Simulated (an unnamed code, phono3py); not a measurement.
**NaCl (Fm-3m): solver, mesh and scattering choices in phono3py**

The second- and third-order constants of NaCl come from an earlier supercell run; what does phono3py make of them?

Experimental results on record:
- thermal conductivity 7.1 W/m/K near room temperature (given in “Combining the AFLOW GIBBS and Elastic Libraries to efficiently and robustly screen thermo-mechanical properties of solids”, 2017, arXiv:1611.05714)
- thermal conductivity 7.1 W/m/K near room temperature (given in “Predicting the lattice thermal conductivity of solids by solving the Boltzmann transport equation: AFLOW - AAPL an automated, accurate and efficient framework”, 2017, arXiv:1611.05481)

Method: DFT LDA, scalar-relativistic, plane waves, PAW; PAW set soft_1; phono3py on the unnamed code's force constants, in phono3py 4.10.0.

The database entry behind the starting cell differs from other determinations of this structure, so it need not match the best structure at room temperature.

## (1) Starting point

Symmetry: Fm-3m, No. 225, cubic system. The conventional cell has a = 5.464 Å, b = 5.464 Å, c = 5.464 Å, α = 90.00°, β = 90.00°, γ = 90.00°. Nearest to Na lie 6 Cl at 2.73 Å. Nearest to Cl lie 6 Na at 2.73 Å. Farther neighbours, and contacts between anions beyond the nearest, are not listed.

## (2) Relaxation-time solution

The base run: each mode relaxes on its own with natural isotopes, and rates are split into normal and umklapp parts.

The input, phono3py.yaml:

```yaml
phono3py:
  version: "4.10.0"
  frequency_unit_conversion_factor: 15.633302
  symmetry_tolerance: 1.00000e-05

physical_unit:
  atomic_mass: "AMU"
  length: "angstrom"

space_group:
  type: "Fm-3m"
  number: 225
  Hall_symbol: "-F 4 2 3"

primitive_matrix:
- [  1.000000000000000,  0.000000000000000,  0.000000000000000 ]
- [  0.000000000000000,  1.000000000000000,  0.000000000000000 ]
- [  0.000000000000000,  0.000000000000000,  1.000000000000000 ]

supercell_matrix:
- [   3,   0,   0 ]
- [   0,   3,   0 ]
- [   0,   0,   3 ]

# [primitive_cell block left out]
unit_cell:
  lattice:
  - [     0.000000000000000,     2.732237644300000,     2.732237644300000 ] # a
  - [     2.732237644300000,     0.000000000000000,     2.732237644300000 ] # b
  - [     2.732237644300000,     2.732237644300000,     0.000000000000000 ] # c
  points:
  - symbol: Na # 1
    coordinates: [  0.000000000000000,  0.000000000000000,  0.000000000000000 ]
    mass: 22.989769
    reduced_to: 1
  - symbol: Cl # 2
    coordinates: [  0.500000000000000,  0.500000000000000,  0.500000000000000 ]
    mass: 35.450000
    reduced_to: 2

# [supercell block left out]
phonon_supercell_matrix:
- [   6,   0,   0 ]
- [   0,   6,   0 ]
- [   0,   0,   6 ]

# [phonon_primitive_cell block left out]
# [phonon_supercell block left out]
nac:
  born_effective_charge:
  - # 1 (Na)
    - [  1.071467315270859,  0.000000000000000,  0.000000000000000 ]
    - [  0.000000000000000,  1.071467315270859,  0.000000000000000 ]
    - [  0.000000000000000,  0.000000000000000,  1.071467315270859 ]
  - # 2 (Cl)
    - [ -1.071467315270859,  0.000000000000000,  0.000000000000000 ]
    - [  0.000000000000000, -1.071467315270859,  0.000000000000000 ]
    - [  0.000000000000000,  0.000000000000000, -1.071467315270859 ]
  dielectric_constant:
    - [  2.665497804220970,  0.000000000000000,  0.000000000000000 ]
    - [  0.000000000000000,  2.665497804220970,  0.000000000000000 ]
    - [  0.000000000000000,  0.000000000000000,  2.665497804220970 ]
  unit_conversion_factor: 14.399645
```

Run with:

```bash
$ phono3py phono3py.yaml --mesh 19 19 19 --br --isotope --nu --ts 100 150 200 300 400 500 600 800
```

Log:

```text
Rust backend (phonors) using rayon (8 threads).
Running in phono3py.load mode.
Spglib version 2.8.0
----------------------------- General settings -----------------------------
Run mode: conductivity-RTA
HDF5 data compression filter: gzip
Crystal structure was read from "phono3py.yaml".
Supercell (dim): [3 3 3]
Phonon supercell (dim-fc2): [6 6 6]
Primitive matrix:
  [1. 0. 0.]
  [0. 1. 0.]
  [0. 0. 1.]
Spacegroup: Fm-3m (225)
Use -v option to watch primitive cell, unit cell, and supercell structures.
NAC parameters were read from "phono3py.yaml".
fc3 was read from "fc3.hdf5".
fc2 was read from "fc2.hdf5".
----------------------------- Force constants ------------------------------
Max drift of fc3: -0.00000000 (xxx) -0.00000000 (xxx) -0.00000000 (xxx)
Max drift of fc2: -0.00000000 (zz) -0.00000000 (zz)
--------------------------- Calculation settings ---------------------------
Non-analytical term correction (NAC): True
NAC unit conversion factor:  14.39964
BZ integration: Tetrahedron-method
Temperature:  100.0  150.0  200.0  300.0  400.0 ... 800.0
Cutoff frequency: 0.01
Mesh sampling: [ 19 19 19 ]
Generating grid system ... [ 19 19 19 ]
fc3-r2q-transformation over three atoms: True
--------------------------- Phonon calculations ----------------------------
Use NAC by Gonze et al. (no real space sum in current implementation)
  PRB 50, 13035(R) (1994), PRB 55, 10355 (1997)
  G-cutoff distance: 1.21, Number of G-points: 307, Lambda: 0.21
Running harmonic phonon calculations...
-------------------- Lattice thermal conductivity (RTA) --------------------
Running heat capacity calculations...
Running velocity calculations...
Running isotope scattering calculations with tetrahedron method...
======================= Grid point 0 (1/220) =======================
q-point: ( 0.00  0.00  0.00)
Boundary mean free path (millimeter): 1000.000
Mass variance parameters: 0.00e+00 5.83e-04
Number of triplets: 220
Frequency     group velocity (x, y, z)     |gv|
  -0.000   (   0.000    0.000    0.000)    0.000
  -0.000   (   0.000    0.000    0.000)    0.000
  -0.000   (   0.000    0.000    0.000)    0.000
   5.646   (   0.000    0.000    0.000)    0.000
   5.646   (   0.000    0.000    0.000)    0.000
   5.646   (   0.000    0.000    0.000)    0.000
======================= Grid point 1 (2/220) =======================
q-point: ( 0.05  0.00  0.00)
Boundary mean free path (millimeter): 1000.000
Mass variance parameters: 0.00e+00 5.83e-04
Number of triplets: 670
Frequency     group velocity (x, y, z)     |gv|
   0.522   ( -17.962   17.962   17.962)   31.111
   0.522   ( -17.962   17.962   17.962)   31.111
   0.758   ( -26.109   26.109   26.109)   45.221
   5.630   (   1.034   -1.034   -1.034)    1.791
   5.630   (   1.034   -1.034   -1.034)    1.791
   8.067   (   1.215   -1.215   -1.215)    2.104
[217 grid points left out]
======================= Grid point 1647 (220/220) =======================
q-point: (-0.26  0.47  0.21)
Boundary mean free path (millimeter): 1000.000
Mass variance parameters: 0.00e+00 5.83e-04
Number of triplets: 1810
Frequency     group velocity (x, y, z)     |gv|
   3.408   (  -3.567   13.733    0.000)   14.188
   3.509   (   1.399  -12.498   -0.000)   12.576
   4.417   (  -2.299    9.247    0.000)    9.528
   5.135   (  -0.615   -6.763   -0.000)    6.791
   6.084   (   2.346    2.879    0.000)    3.714
   6.123   (   0.471   -3.023   -0.000)    3.060
=================== End of collection of collisions ===================
----------- Thermal conductivity (W/m-k) with tetrahedron method -----------
#  T(K)        xx         yy         zz         yz         xz         xy
  100.0      26.509     26.509     26.509      0.000     -0.000     -0.000
  150.0      17.843     17.843     17.843      0.000     -0.000     -0.000
  200.0      13.542     13.542     13.542      0.000     -0.000     -0.000
  300.0       9.170      9.170      9.170      0.000     -0.000     -0.000
  400.0       6.939      6.939      6.939      0.000     -0.000     -0.000
  500.0       5.583      5.583      5.583      0.000     -0.000     -0.000
  600.0       4.671      4.671      4.671      0.000     -0.000     -0.000
  800.0       3.521      3.521      3.521      0.000     -0.000     -0.000

Thermal conductivity related properties were written into
"kappa-m191919.hdf5".
Summary of calculation was written in "phono3py.yaml".
```

Run time: 23 s. Hardware: 8 threads of Arm Neoverse V2, shared host; peak memory 0.26 GiB.

Numbers from this step:

```
κ at 300 K                                       : 9.17 W/m/K
κ xx, yy, zz at 300 K                            : 9.17, 9.17, 9.17 W/m/K
normal share of three-phonon scattering at 300 K : 0.624
```

W/m/K. Kappa, by row:

```csv
T (K),xx,yy,zz,yz,xz,xy
100,26.51,26.51,26.51,0,0,0
150,17.84,17.84,17.84,0,0,0
200,13.54,13.54,13.54,0,0,0
300,9.17,9.17,9.17,0,0,0
400,6.939,6.939,6.939,0,0,0
500,5.583,5.583,5.583,0,0,0
600,4.671,4.671,4.671,0,0,0
800,3.521,3.521,3.521,0,0,0
```

Lattice thermal conductivity, xx against temperature:

```
temperature (K)  lattice thermal conductivity, xx (W/m/K)
            100                                      26.5
            150                                      17.8
            200                                      13.5
            300                                      9.17
            400                                      6.94
            500                                      5.58
            600                                      4.67
            800                                      3.52
```

The mean scattering rate at 300 K by frequency:

```
frequency (THz)  normal (1/ps)  umklapp (1/ps)
           0.17              -               -
           0.50         0.0395         0.00263
           0.84         0.0751          0.0111
           1.18          0.131          0.0213
           1.51          0.151          0.0344
           1.85          0.224           0.063
           2.19          0.182          0.0794
           2.52          0.129          0.0904
           2.86          0.129           0.117
           3.20          0.142           0.151
           3.53          0.142           0.136
           3.87          0.161           0.106
           4.21          0.163          0.0683
           4.54          0.239          0.0918
           4.88          0.284          0.0733
           5.21          0.274          0.0949
           5.55          0.278          0.0912
           5.89          0.233           0.153
           6.22           0.29           0.288
           6.56          0.713           0.577
           6.90           1.03           0.612
           7.23           1.52           0.663
           7.57           2.32           0.684
           7.91           3.97           0.703
```

The base value at 300 K is 9.17 W/(m K).

The lattice thermal conductivity, xx is 9.17 W/m/K at 300 K, going as T^-1.0 above 200 K.

## (3) Two programs, one set of constants

This step: DFT LDA, scalar-relativistic, plane waves, PAW; PAW set soft_1; PAW set soft_1 (unnamed code).

The unnamed code's figure includes its coherence part. Comparison, by row:

```csv
T (K),unnamed-code RTA (W/m/K),phono3py RTA (W/m/K),difference (%)
100,26.62,26.51,-0.41
150,17.95,17.84,-0.61
200,13.66,13.54,-0.88
300,9.305,9.17,-1.45
400,7.094,6.939,-2.18
500,5.755,5.583,-2.99
600,4.857,4.671,-3.83
800,3.73,3.521,-5.6
```

## (4) Without isotopes, third order supercell 3×3×3, supercell 6×6×6

Leaving out the isotope term shows how much the natural mass disorder scatters.

This step: DFT LDA, scalar-relativistic, plane waves, PAW; PAW set soft_1; phono3py on the unnamed code's force constants (phono3py 4.10.0).

phono3py.yaml is that of step 2.

Run with:

```bash
$ phono3py phono3py.yaml --mesh 19 19 19 --br --ts 100 150 200 300 400 500 600 800
```

Log:

```text
[banner, memory and clock lines left out]
Rust backend (phonors) using rayon (8 threads).
Running in phono3py.load mode.
Spglib version 2.8.0
----------------------------- General settings -----------------------------
Run mode: conductivity-RTA
HDF5 data compression filter: gzip
Crystal structure was read from "phono3py.yaml".
Supercell (dim): [3 3 3]
Phonon supercell (dim-fc2): [6 6 6]
Primitive matrix:
  [1. 0. 0.]
  [0. 1. 0.]
  [0. 0. 1.]
Spacegroup: Fm-3m (225)
Use -v option to watch primitive cell, unit cell, and supercell structures.
NAC parameters were read from "phono3py.yaml".
fc3 was read from "fc3.hdf5".
fc2 was read from "fc2.hdf5".
----------------------------- Force constants ------------------------------
Max drift of fc3: -0.00000000 (xxx) -0.00000000 (xxx) -0.00000000 (xxx)
Max drift of fc2: -0.00000000 (zz) -0.00000000 (zz)
--------------------------- Calculation settings ---------------------------
Non-analytical term correction (NAC): True
NAC unit conversion factor:  14.39964
BZ integration: Tetrahedron-method
Temperature:  100.0  150.0  200.0  300.0  400.0 ... 800.0
Cutoff frequency: 0.01
Mesh sampling: [ 19 19 19 ]
Generating grid system ... [ 19 19 19 ]
fc3-r2q-transformation over three atoms: True
--------------------------- Phonon calculations ----------------------------
  PRB 50, 13035(R) (1994), PRB 55, 10355 (1997)
  G-cutoff distance: 1.21, Number of G-points: 307, Lambda: 0.21
Running harmonic phonon calculations...
-------------------- Lattice thermal conductivity (RTA) --------------------
Running heat capacity calculations...
Running velocity calculations...
======================= Grid point 0 (1/220) =======================
q-point: ( 0.00  0.00  0.00)
Boundary mean free path (millimeter): 1000.000
Number of triplets: 220
Frequency     group velocity (x, y, z)     |gv|
  -0.000   (   0.000    0.000    0.000)    0.000
  -0.000   (   0.000    0.000    0.000)    0.000
  -0.000   (   0.000    0.000    0.000)    0.000
   5.646   (   0.000    0.000    0.000)    0.000
   5.646   (   0.000    0.000    0.000)    0.000
   5.646   (   0.000    0.000    0.000)    0.000
======================= Grid point 1 (2/220) =======================
q-point: ( 0.05  0.00  0.00)
Boundary mean free path (millimeter): 1000.000
Number of triplets: 670
Frequency     group velocity (x, y, z)     |gv|
   0.522   ( -17.962   17.962   17.962)   31.111
   0.522   ( -17.962   17.962   17.962)   31.111
   0.758   ( -26.109   26.109   26.109)   45.221
   5.630   (   1.034   -1.034   -1.034)    1.791
   5.630   (   1.034   -1.034   -1.034)    1.791
   8.067   (   1.215   -1.215   -1.215)    2.104
[217 grid points left out]
======================= Grid point 1647 (220/220) =======================
q-point: (-0.26  0.47  0.21)
Boundary mean free path (millimeter): 1000.000
Number of triplets: 1810
Frequency     group velocity (x, y, z)     |gv|
   3.408   (  -3.567   13.733    0.000)   14.188
   3.509   (   1.399  -12.498   -0.000)   12.576
   4.417   (  -2.299    9.247    0.000)    9.528
   5.135   (  -0.615   -6.763   -0.000)    6.791
   6.084   (   2.346    2.879    0.000)    3.714
   6.123   (   0.471   -3.023   -0.000)    3.060
=================== End of collection of collisions ===================
----------- Thermal conductivity (W/m-k) with tetrahedron method -----------
#  T(K)        xx         yy         zz         yz         xz         xy
  100.0      30.033     30.033     30.033      0.000     -0.000     -0.000
  150.0      19.411     19.411     19.411      0.000     -0.000     -0.000
  200.0      14.436     14.436     14.436      0.000     -0.000     -0.000
  300.0       9.576      9.576      9.576      0.000     -0.000     -0.000
  400.0       7.171      7.171      7.171      0.000     -0.000     -0.000
  500.0       5.733      5.733      5.733      0.000     -0.000     -0.000
  600.0       4.776      4.776      4.776      0.000     -0.000     -0.000
  800.0       3.581      3.581      3.581      0.000     -0.000     -0.000

Thermal conductivity related properties were written into
"kappa-m191919.hdf5".
Summary of calculation was written in "phono3py.yaml".
```

It took 20 s on 8 threads; peak memory 0.26 GiB.

Read from the output:

```yaml
kappa_at_300_k: 9.576 W/m/K
kappa_xx_yy_zz_at_300_k: 9.576, 9.576, 9.576 W/m/K
```

W/m/K. Kappa, by row:

```
T (K)     xx     yy     zz  yz  xz  xy
  100  30.03  30.03  30.03   0   0   0
  150  19.41  19.41  19.41   0   0   0
  200  14.44  14.44  14.44   0   0   0
  300  9.576  9.576  9.576   0   0   0
  400  7.171  7.171  7.171   0   0   0
  500  5.733  5.733  5.733   0   0   0
  600  4.776  4.776  4.776   0   0   0
  800  3.581  3.581  3.581   0   0   0
```

κ at 300 K goes from 9.17 in the base run to 9.58 W/(m K).

## (5) Another q-mesh, third order supercell 3×3×3, supercell 6×6×6

Only the q-mesh of the transport sums changes.

phono3py.yaml is that of step 4.

Run with:

```bash
$ phono3py phono3py.yaml --mesh 5 5 5 --br --isotope --ts 100 300 600
```

Log:

```text
[banner, memory and clock lines left out]
Rust backend (phonors) using rayon (8 threads).
Running in phono3py.load mode.
Spglib version 2.8.0
----------------------------- General settings -----------------------------
Run mode: conductivity-RTA
HDF5 data compression filter: gzip
Crystal structure was read from "phono3py.yaml".
Supercell (dim): [3 3 3]
Phonon supercell (dim-fc2): [6 6 6]
Primitive matrix:
  [1. 0. 0.]
  [0. 1. 0.]
  [0. 0. 1.]
Spacegroup: Fm-3m (225)
Use -v option to watch primitive cell, unit cell, and supercell structures.
NAC parameters were read from "phono3py.yaml".
fc3 was read from "fc3.hdf5".
fc2 was read from "fc2.hdf5".
----------------------------- Force constants ------------------------------
Max drift of fc3: -0.00000000 (xxx) -0.00000000 (xxx) -0.00000000 (xxx)
Max drift of fc2: -0.00000000 (zz) -0.00000000 (zz)
--------------------------- Calculation settings ---------------------------
Non-analytical term correction (NAC): True
NAC unit conversion factor:  14.39964
BZ integration: Tetrahedron-method
Temperature:  100.0  300.0  600.0
Cutoff frequency: 0.01
Mesh sampling: [ 5 5 5 ]
Generating grid system ... [ 5 5 5 ]
fc3-r2q-transformation over three atoms: True
--------------------------- Phonon calculations ----------------------------
  PRB 50, 13035(R) (1994), PRB 55, 10355 (1997)
  G-cutoff distance: 1.21, Number of G-points: 307, Lambda: 0.21
Running harmonic phonon calculations...
-------------------- Lattice thermal conductivity (RTA) --------------------
Running heat capacity calculations...
Running velocity calculations...
Running isotope scattering calculations with tetrahedron method...
======================= Grid point 0 (1/10) =======================
q-point: ( 0.00  0.00  0.00)
Boundary mean free path (millimeter): 1000.000
Mass variance parameters: 0.00e+00 5.83e-04
Number of triplets: 10
Frequency     group velocity (x, y, z)     |gv|
  -0.000   (   0.000    0.000    0.000)    0.000
  -0.000   (   0.000    0.000    0.000)    0.000
  -0.000   (   0.000    0.000    0.000)    0.000
   5.646   (   0.000    0.000    0.000)    0.000
   5.646   (   0.000    0.000    0.000)    0.000
   5.646   (   0.000    0.000    0.000)    0.000
======================= Grid point 1 (2/10) =======================
q-point: ( 0.20  0.00  0.00)
Boundary mean free path (millimeter): 1000.000
Mass variance parameters: 0.00e+00 5.83e-04
Number of triplets: 19
Frequency     group velocity (x, y, z)     |gv|
   1.920   ( -16.315   16.315   16.315)   28.259
   1.920   ( -16.315   16.315   16.315)   28.259
   2.789   ( -23.660   23.660   23.660)   40.980
   5.447   (   3.546   -3.546   -3.546)    6.142
   5.447   (   3.546   -3.546   -3.546)    6.142
   7.841   (   4.375   -4.375   -4.375)    7.577
[7 grid points left out]
======================= Grid point 40 (10/10) =======================
q-point: ( 0.60  0.40  0.20)
Boundary mean free path (millimeter): 1000.000
Mass variance parameters: 0.00e+00 5.83e-04
Number of triplets: 39
Frequency     group velocity (x, y, z)     |gv|
   3.103   (  -0.000   14.425    5.387)   15.398
   3.933   (   0.000  -12.249   -8.658)   15.000
   4.078   (  -0.000   25.493    0.542)   25.499
   5.496   (   0.000  -13.915   -9.230)   16.698
   5.960   (  -0.000   -0.707    9.400)    9.427
   6.025   (   0.000    2.886    1.515)    3.259
=================== End of collection of collisions ===================
----------- Thermal conductivity (W/m-k) with tetrahedron method -----------
#  T(K)        xx         yy         zz         yz         xz         xy
  100.0      27.030     27.030     27.030      0.000     -0.000     -0.000
  300.0       9.983      9.983      9.983      0.000     -0.000     -0.000
  600.0       5.146      5.146      5.146      0.000     -0.000     -0.000

Thermal conductivity related properties were written into
"kappa-m555.hdf5".
Summary of calculation was written in "phono3py.yaml".
```

Run time: 2.9 s. Hardware: 8 threads; peak memory 0.26 GiB; 3 s of CPU time.

This step gave:

| Quantity | Value |
| --- | --- |
| κ at 300 K | 9.983 W/m/K |
| κ xx, yy, zz at 300 K | 9.983, 9.983, 9.983 W/m/K |

W/m/K. Kappa, by row:

```csv
T (K),xx,yy,zz,yz,xz,xy
100,27.03,27.03,27.03,0,0,0
300,9.983,9.983,9.983,0,0,0
600,5.146,5.146,5.146,0,0,0
```

This mesh is far too coarse for the transport sums: κ at 300 K comes out at 9.98 against 9.17 W/(m K) in the base run.

[end of part 1 of 5]

[Long decimals in the printed logs are rounded to 6 places.]

[Logs are printed without paths, hosts, clocks, repeated set-up lines and the standing remarks that a program may print on its own settings, such as how far it seeks lower states.]

[Hosts, paths, dates, database ids (printed as entryN), source tags and the programs' standing remarks are cut or masked in the printed files.]

[Where the starting crystal was built by hand or by swapping elements, it need not be the compound's stable phase.]

[A step with changed settings may run another functional than the one named; its input shows which.]

[Pressures of single members of a volume series are the stress at the run's cutoff; with an incomplete basis they can lie off −dE/dV of the same runs, and they are not shown converged.]
